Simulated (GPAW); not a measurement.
**Zn2CdN2: convergence and level of theory in optics**

How far do the settings move the optical read-outs of Zn2CdN2?

Method: DFT, LDA, plane-wave PAW (GPAW data sets), scalar-relativistic, RPA, optical limit, in GPAW 26.7.0.

Report form: the programs' logs are mostly left out.

## (1) Set-up

It takes space group P-3m1 (No. 164, trigonal). Conventional cell: a = 3.468 Å, b = 3.468 Å, c = 6.111 Å, α = 90.00°, β = 90.00°, γ = 120.00°. Nearest to Cd lie 6 N at 2.58 Å. Nearest to Zn lie 4 N at 2.07 to 2.33 Å. Nearest to N lie 4 Zn at 2.07 to 2.33 Å and 3 Cd at 2.58 Å. Farther neighbours and most contacts between anions are not listed.

Structure file:

```
Cd Zn N
1.0
     3.46847    0.00000    0.00000
    -1.73423    3.00378    0.00000
     0.00000    0.00000    6.11130
Cd Zn N
1 2 2
Direct
  0.00000 0.00000 0.50000
  0.33333 0.66667 0.85187
  0.66667 0.33333 0.14813
  0.33333 0.66667 0.23394
  0.66667 0.33333 0.76606
```

## (2) Bands for the response

At the fixed density, many empty bands are solved on the mesh of the response, since the spectrum sums over them.

This step: DFT, LDA, plane-wave PAW (GPAW data sets), scalar-relativistic, bands at fixed density (GPAW 26.7.0).

nscf.py

```python
from ase.dft.bandgap import bandgap
from gpaw import GPAW, FermiDirac

calc = GPAW('gs.gpw').fixed_density(kpts={'size': (12, 12, 6), 'gamma': True}, nbands=53, convergence={'bands': 47},
                                    occupations=FermiDirac(0.05), txt='nscf.txt')
print('gap (eV)', bandgap(calc, output=None)[0])
print('direct gap (eV)', bandgap(calc, direct=True, output=None)[0])
calc.write('full.gpw', mode='all')
```

Command:

```
> OMP_NUM_THREADS=1 python nscf.py
```

Wall time 11 min (1 thread of Arm Neoverse V1, shared host); peak memory 0.62 GiB.

## (3) Dielectric function, RPA

Transitions between filled and empty bands, summed over the zone, give the optical response, so mesh, band count and broadening shape it.

The induced potential is part of this response.

This step: DFT, LDA, plane-wave PAW (GPAW data sets), scalar-relativistic, RPA, optical limit (GPAW 26.7.0).

df.py

```python
from gpaw.response.df import DielectricFunction

df = DielectricFunction('full.gpw', frequencies={'type': 'nonlinear', 'domega0': 0.03, 'omega2': 8},
                        ecut=50,
                        eta=0.1,
                        nbands=47,
                        rate=0.05,
                        txt='df.txt')
for direction in ['x', 'z']:
    df.get_dielectric_function(xc='RPA', direction=direction, filename=f'df_{direction}.csv')
```

Command:

```
> OMP_NUM_THREADS=1 python df.py
```

The job ended after 95 s (1 thread; peak memory 0.35 GiB).

The Im ε has structure finer than the step of the table below, so its rows give means over 1 eV, whole bins alone (the curve runs from 0.305 to 23.3 eV). Peaks (eV: height): E ∥ x 1.4: 6.04, 3.0: 11.2, 4.1: 8.24, 8.5: 6.83; E ∥ z 0.7: 9.17, 1.2: 8.42, 2.6: 15.1, 4.5: 9.53, 7.3: 5.84.

Sum at mesh points, not converged in k. Table of Im ε by photon energy; means over each step:

| photon energy (eV) | E ∥ x | E ∥ z |
| --- | --- | --- |
| 1 | 5.87 | 6.31 |
| 2 | 5.58 | 8.65 |
| 3 | 9.68 | 12.4 |
| 4 | 7.18 | 8.40 |
| 5 | 5.06 | 6.65 |
| 6 | 4.13 | 3.45 |
| 7 | 5.31 | 4.48 |
| 8 | 6.17 | 5.15 |
| 9 | 6.20 | 5.26 |
| 10 | 3.62 | 3.46 |
| 11 | 2.44 | 2.38 |
| 12 | 1.76 | 1.72 |
| 13 | 1.48 | 1.27 |
| 14 | 1.13 | 0.998 |
| 15 | 0.856 | 0.884 |
| 16 | 0.763 | 0.941 |
| 17 | 0.629 | 0.691 |
| 18 | 0.632 | 0.536 |
| 19 | 0.512 | 0.543 |
| 20 | 0.470 | 0.502 |
| 21 | 0.429 | 0.402 |
| 22 | 0.416 | 0.299 |

## (4) ALDA kernel

The adiabatic LDA kernel adds short-range exchange and correlation to the response; in crystals it binds no excitons.

This step: DFT, LDA, plane-wave PAW (GPAW data sets), scalar-relativistic, linear-response TDDFT with the ALDA kernel, optical limit (GPAW 26.7.0).

Changes to df.py since step 3:

```diff
@@ -8,3 +8,3 @@
                         txt='df.txt')
-for direction in ['x', 'z']:
-    df.get_dielectric_function(xc='RPA', direction=direction, filename=f'df_{direction}.csv')
+for direction in ['x']:
+    df.get_dielectric_function(xc='ALDA', direction=direction, filename=f'df_{direction}.csv')
```

Command:

```
> OMP_NUM_THREADS=1 python df.py
```

Wall time 97 s (1 thread); peak memory 0.69 GiB.

The Im ε has structure finer than the step of the table below, so its rows give means over 0.5 eV, whole bins alone (the curve runs from 0.305 to 23.3 eV). Peaks (eV: height): base run 1.38: 6.04, 2.98: 11.2, 4.07: 8.24, 8.45: 6.83; ALDA kernel 1.38: 6.01, 2.98: 11.2, 4.07: 8.28, 8.45: 7.12.

The runs together. Table of Im ε by photon energy; means over each step:

| photon energy (eV) | base run | ALDA kernel |
| --- | --- | --- |
| 1.0 | 5.37 | 5.35 |
| 1.5 | 4.47 | 4.46 |
| 2.0 | 5.75 | 5.75 |
| 2.5 | 8.21 | 8.24 |
| 3.0 | 10.6 | 10.6 |
| 3.5 | 8.03 | 8.05 |
| 4.0 | 7.44 | 7.49 |
| 4.5 | 6.16 | 6.22 |
| 5.0 | 4.82 | 4.87 |
| 5.5 | 4.60 | 4.65 |
| 6.0 | 3.99 | 4.06 |
| 6.5 | 4.50 | 4.66 |
| 7.0 | 5.51 | 5.75 |
| 7.5 | 5.30 | 5.58 |
| 8.0 | 6.35 | 6.66 |
| 8.5 | 6.70 | 6.96 |
| 9.0 | 6.45 | 6.54 |
| 9.5 | 4.77 | 4.72 |
| 10.0 | 3.57 | 3.54 |
| 10.5 | 2.81 | 2.80 |
| 11.0 | 2.53 | 2.53 |
| 11.5 | 1.96 | 1.97 |
| 12.0 | 1.71 | 1.73 |
| 12.5 | 1.72 | 1.74 |
| 13.0 | 1.52 | 1.51 |
| 13.5 | 1.17 | 1.16 |
| 14.0 | 1.11 | 1.12 |
| 14.5 | 1.09 | 1.08 |
| 15.0 | 0.845 | 0.833 |
| 15.5 | 0.715 | 0.715 |
| 16.0 | 0.786 | 0.786 |
| 16.5 | 0.717 | 0.712 |
| 17.0 | 0.611 | 0.607 |
| 17.5 | 0.637 | 0.636 |
| 18.0 | 0.647 | 0.643 |
| 18.5 | 0.571 | 0.566 |
| 19.0 | 0.505 | 0.499 |
| 19.5 | 0.474 | 0.473 |
| 20.0 | 0.480 | 0.479 |
| 20.5 | 0.435 | 0.434 |
| 21.0 | 0.425 | 0.425 |
| 21.5 | 0.435 | 0.436 |
| 22.0 | 0.415 | 0.420 |
| 22.5 | 0.399 | 0.402 |
| 23.0 | 0.385 | 0.388 |

## (5) One more variant

In this try the input is made faulty on purpose, to show what that does.

This step: DFT, LDA, plane-wave PAW (GPAW data sets), scalar-relativistic, RPA, optical limit (GPAW 26.7.0).

df.py

```python
from gpaw.response.df import DielectricFunction

df = DielectricFunction('full.gpw', frequencies={'type': 'nonlinear', 'domega0': 0.03, 'omega2': 8},
                        ecut=50,
                        eta=0.005,
                        nbands=47,
                        rate=0.05,
                        txt='df.txt')
for direction in ['x']:
    df.get_dielectric_function(xc='RPA', direction=direction, filename=f'df_{direction}.csv')
```

Command:

```
> OMP_NUM_THREADS=1 python df.py
```

Elapsed: 91 s, on 1 thread; peak memory 0.35 GiB.

The run finished. A setting was moved off its sound value on purpose, so it serves as a test and not as the result.

The fault put into the input: a broadening far under the mesh's level spacing.

The cure is to go back to the base run's input.

The Im ε has structure finer than the step of the table below, so its rows give means over 1 eV, whole bins alone (the curve runs from 0.305 to 23.3 eV). Peaks (eV: height): sound run 1.4: 6.04, 3.0: 11.2, 4.1: 8.24, 8.5: 6.83; this run 0.4: 41.8, 0.7: 26.2, 0.8: 14.2, 1.4: 15.8, 2.4: 14.8, 2.9: 14.9, 3.2: 18.2.

The runs together. Table of Im ε by photon energy; means over each step:

| photon energy (eV) | sound run | this run |
| --- | --- | --- |
| 1 | 5.87 | 5.95 |
| 2 | 5.58 | 5.26 |
| 3 | 9.68 | 10.4 |
| 4 | 7.18 | 7.30 |
| 5 | 5.06 | 5.03 |
| 6 | 4.13 | 3.95 |
| 7 | 5.31 | 5.49 |
| 8 | 6.17 | 6.32 |
| 9 | 6.20 | 6.44 |
| 10 | 3.62 | 3.58 |
| 11 | 2.44 | 2.39 |
| 12 | 1.76 | 1.73 |
| 13 | 1.48 | 1.45 |
| 14 | 1.13 | 1.11 |
| 15 | 0.856 | 0.819 |
| 16 | 0.763 | 0.760 |
| 17 | 0.629 | 0.601 |
| 18 | 0.632 | 0.634 |
| 19 | 0.512 | 0.500 |
| 20 | 0.470 | 0.465 |
| 21 | 0.429 | 0.421 |
| 22 | 0.416 | 0.413 |

## (6) Local-field cutoff, 130 eV

Local fields come from the short-wavelength part of the response; the cutoff sets how many plane waves describe it.

df.py

```python
from gpaw.response.df import DielectricFunction

df = DielectricFunction('full.gpw', frequencies={'type': 'nonlinear', 'domega0': 0.03, 'omega2': 8},
                        ecut=130,
                        eta=0.1,
                        nbands=47,
                        rate=0.05,
                        txt='df.txt')
for direction in ['z']:
    df.get_dielectric_function(xc='RPA', direction=direction, filename=f'df_{direction}.csv')
```

Command:

```
> OMP_NUM_THREADS=1 python df.py
```

It took 2 min on 1 thread; peak memory 1.2 GiB.

Numbers from this step:

```
centre of weight of the main loss peak, E along z : 19.28 eV
```

The Im ε has structure finer than the step of the table below, so its rows give means over 0.5 eV, whole bins alone (the curve runs from 0.305 to 23.3 eV). Peaks (eV: height): base run 0.68: 9.17, 1.25: 8.42, 2.62: 15.1, 4.52: 9.53, 7.32: 5.84; local-field cutoff, 130 eV 0.68: 8.84, 1.25: 7.89, 2.62: 13.9, 4.52: 9.80, 7.32: 5.76.

The runs together. The Im ε by photon energy; means over each step:

| photon energy (eV) | base run | local-field cutoff, 130 eV |
| --- | --- | --- |
| 1.0 | 5.91 | 5.58 |
| 1.5 | 6.21 | 5.73 |
| 2.0 | 8.53 | 7.65 |
| 2.5 | 12.9 | 11.8 |
| 3.0 | 12.4 | 12.1 |
| 3.5 | 9.58 | 9.77 |
| 4.0 | 8.36 | 8.56 |
| 4.5 | 8.32 | 8.53 |
| 5.0 | 6.32 | 6.57 |
| 5.5 | 5.06 | 5.33 |
| 6.0 | 3.07 | 3.16 |
| 6.5 | 3.21 | 3.24 |
| 7.0 | 4.48 | 4.37 |
| 7.5 | 5.51 | 5.46 |
| 8.0 | 5.13 | 5.11 |
| 8.5 | 5.12 | 5.13 |
| 9.0 | 5.28 | 5.26 |
| 9.5 | 5.00 | 4.99 |
| 10.0 | 3.19 | 3.19 |
| 10.5 | 2.69 | 2.69 |
| 11.0 | 2.36 | 2.37 |
| 11.5 | 2.07 | 2.06 |
| 12.0 | 1.75 | 1.75 |
| 12.5 | 1.36 | 1.37 |
| 13.0 | 1.31 | 1.32 |
| 13.5 | 1.04 | 1.04 |
| 14.0 | 0.974 | 0.968 |
| 14.5 | 1.04 | 1.03 |
| 15.0 | 0.859 | 0.864 |
| 15.5 | 0.813 | 0.820 |
| 16.0 | 0.962 | 0.948 |
| 16.5 | 0.963 | 0.951 |
| 17.0 | 0.673 | 0.683 |
| 17.5 | 0.513 | 0.517 |
| 18.0 | 0.547 | 0.548 |
| 18.5 | 0.544 | 0.543 |
| 19.0 | 0.552 | 0.553 |
| 19.5 | 0.509 | 0.511 |
| 20.0 | 0.510 | 0.516 |
| 20.5 | 0.476 | 0.488 |
| 21.0 | 0.402 | 0.415 |
| 21.5 | 0.325 | 0.332 |
| 22.0 | 0.291 | 0.289 |
| 22.5 | 0.320 | 0.314 |
| 23.0 | 0.367 | 0.364 |

## (7) Fewer bands

Against step 3, at the same geometry, the band count changes.

How many empty bands does the window need?

df.py

```python
from gpaw.response.df import DielectricFunction

df = DielectricFunction('full.gpw', frequencies={'type': 'nonlinear', 'domega0': 0.03, 'omega2': 8},
                        ecut=50,
                        eta=0.1,
                        nbands=31,
                        rate=0.05,
                        txt='df.txt')
for direction in ['x']:
    df.get_dielectric_function(xc='RPA', direction=direction, filename=f'df_{direction}.csv')
```

Command:

```
> OMP_NUM_THREADS=1 python df.py
```

Wall time 54 s (1 thread); peak memory 0.34 GiB.

The runs together. Im ε against photon energy; read off at these points:

| photon energy (eV) | base run | fewer bands |
| --- | --- | --- |
| 0.50 | 7.93 | 7.92 |
| 1.00 | 4.39 | 4.38 |
| 1.38 | 6.04 | 6.02 |
| 1.50 | 4.35 | 4.34 |
| 2.00 | 6.74 | 6.72 |
| 2.50 | 7.89 | 7.85 |
| 3.00 | 11.1 | 11.1 |
| 3.50 | 7.40 | 7.37 |
| 4.00 | 8.01 | 7.96 |
| 4.07 | 8.23 | 8.18 |
| 4.50 | 6.44 | 6.42 |
| 5.00 | 4.36 | 4.34 |
| 5.50 | 4.32 | 4.31 |
| 6.00 | 3.82 | 3.81 |
| 6.50 | 4.62 | 4.60 |
| 7.00 | 5.81 | 5.81 |
| 7.50 | 4.95 | 4.95 |
| 8.00 | 6.49 | 6.56 |
| 8.50 | 6.77 | 6.96 |
| 9.00 | 6.27 | - |
| 9.50 | 4.66 | - |
| 10.00 | 3.53 | - |
| 10.50 | 2.62 | - |
| 11.00 | 2.58 | - |
| 11.50 | 1.91 | - |
| 12.00 | 1.69 | - |
| 12.50 | 1.74 | - |
| 13.00 | 1.57 | - |
| 13.50 | 1.17 | - |
| 14.00 | 1.10 | - |
| 14.50 | 1.10 | - |
| 15.00 | 0.836 | - |
| 15.50 | 0.693 | - |
| 16.00 | 0.790 | - |
| 16.50 | 0.717 | - |
| 17.00 | 0.599 | - |
| 17.50 | 0.643 | - |
| 18.00 | 0.653 | - |
| 18.50 | 0.559 | - |
| 19.00 | 0.498 | - |
| 19.50 | 0.478 | - |
| 20.00 | 0.491 | - |
| 20.50 | 0.431 | - |
| 21.00 | 0.425 | - |
| 21.50 | 0.438 | - |
| 22.00 | 0.413 | - |
| 22.50 | 0.399 | - |
| 23.00 | 0.391 | - |

The most distinct maxima of the Im ε (base run) lie at 1.38, 2.98, 4.07 and 8.45 eV, the highest at 2.98 eV.

## (8) Coarser mesh, 6×6×6

A change of the response mesh tests the sum over the zone.

This step: DFT, LDA, plane-wave PAW (GPAW data sets), scalar-relativistic, bands at fixed density (GPAW 26.7.0).

Changes to nscf.py since step 2:

```diff
@@ -3,3 +3,3 @@
 
-calc = GPAW('gs.gpw').fixed_density(kpts={'size': (12, 12, 6), 'gamma': True}, nbands=53, convergence={'bands': 47},
+calc = GPAW('gs.gpw').fixed_density(kpts={'size': (6, 6, 6), 'gamma': True}, nbands=53, convergence={'bands': 47},
                                     occupations=FermiDirac(0.05), txt='nscf.txt')
```

Command:

```
> OMP_NUM_THREADS=1 python nscf.py
```

It took 2.9 min on 1 thread; peak memory 0.29 GiB.

## (9) Dielectric function on the coarser mesh, 6×6×6

The spectrum is a sum over the zone, so the mesh is the first thing to converge.

This step: DFT, LDA, plane-wave PAW (GPAW data sets), scalar-relativistic, RPA, optical limit (GPAW 26.7.0).

Changes to df.py since step 7:

```diff
@@ -5,3 +5,3 @@
                         eta=0.1,
-                        nbands=31,
+                        nbands=47,
                         rate=0.05,
```

Command:

```
> OMP_NUM_THREADS=1 python df.py
```

Elapsed: 27 s, on 1 thread; peak memory 0.31 GiB.

The sum runs over mesh points 0.35 Å⁻¹ apart with no interpolation, so peaks are partly noise of the mesh, and the Drude plasma energy, a sum over the Fermi surface, isn't converged.

The Im ε has structure finer than the step of the table below, so its rows give means over 0.5 eV, whole bins alone (the curve runs from 0.305 to 23.3 eV). Peaks (eV: height): base run 1.38: 6.04, 2.98: 11.2, 4.07: 8.24, 8.45: 6.83; dielectric function on the coarser mesh, 6×6×6 0.85: 14.1, 1.21: 10.3, 2.94: 13.1, 3.98: 9.20, 7.15: 6.36, 9.15: 7.87.

The runs together. Table of Im ε by photon energy; means over each step:

| photon energy (eV) | base run | dielectric function on the coarser mesh, 6×6×6 |
| --- | --- | --- |
| 1.0 | 5.37 | 9.44 |
| 1.5 | 4.47 | 6.45 |
| 2.0 | 5.75 | 5.51 |
| 2.5 | 8.21 | 11.3 |
| 3.0 | 10.6 | 11.5 |
| 3.5 | 8.03 | 7.40 |
| 4.0 | 7.44 | 8.09 |
| 4.5 | 6.16 | 6.25 |
| 5.0 | 4.82 | 4.73 |
| 5.5 | 4.60 | 4.33 |
| 6.0 | 3.99 | 4.23 |
| 6.5 | 4.50 | 3.95 |
| 7.0 | 5.51 | 5.89 |
| 7.5 | 5.30 | 5.04 |
| 8.0 | 6.35 | 6.39 |
| 8.5 | 6.70 | 6.58 |
| 9.0 | 6.45 | 6.92 |
| 9.5 | 4.77 | 4.62 |
| 10.0 | 3.57 | 3.71 |
| 10.5 | 2.81 | 2.65 |
| 11.0 | 2.53 | 2.48 |
| 11.5 | 1.96 | 2.16 |
| 12.0 | 1.71 | 1.66 |
| 12.5 | 1.72 | 1.68 |
| 13.0 | 1.52 | 1.55 |
| 13.5 | 1.17 | 1.14 |
| 14.0 | 1.11 | 1.05 |
| 14.5 | 1.09 | 1.12 |
| 15.0 | 0.845 | 0.962 |
| 15.5 | 0.715 | 0.674 |
| 16.0 | 0.786 | 0.725 |
| 16.5 | 0.717 | 0.677 |
| 17.0 | 0.611 | 0.663 |
| 17.5 | 0.637 | 0.671 |
| 18.0 | 0.647 | 0.696 |
| 18.5 | 0.571 | 0.554 |
| 19.0 | 0.505 | 0.491 |
| 19.5 | 0.474 | 0.448 |
| 20.0 | 0.480 | 0.487 |
| 20.5 | 0.435 | 0.413 |
| 21.0 | 0.425 | 0.412 |
| 21.5 | 0.435 | 0.443 |
| 22.0 | 0.415 | 0.438 |
| 22.5 | 0.399 | 0.419 |
| 23.0 | 0.385 | 0.368 |

## (10) What came out

What this shows: The carriers' damping of 0.05 eV is typed, not computed; it shapes the response at the lowest energies. The curves end at 23 eV, about where the summed bands run out. In this version of GPAW the matrix elements of the optical limit are incomplete, which can lower ε − 1 by up to a tenth where first-row anions or d states rule, and shift it by more in d metals. GPAW's carrier term has the form −ωp²/(ω + i·rate)², which damps like twice the rate and fails at low energy, so the curves leave the lowest energies out. In the base run the sum runs over mesh points 0.17 Å⁻¹ apart with no interpolation, so peaks are partly noise of the mesh, and the Drude plasma energy, a sum over the Fermi surface, isn't converged.

[Machine, clock and banner lines and Python warnings are left out of the logs.]

[Logs are printed without paths, hosts, clocks, repeated set-up lines and the standing remarks that a program may print on its own settings, such as how far it seeks lower states.]

[Hosts, paths, dates, database ids (printed as entryN), source tags and the programs' standing remarks are cut or masked in the printed files.]
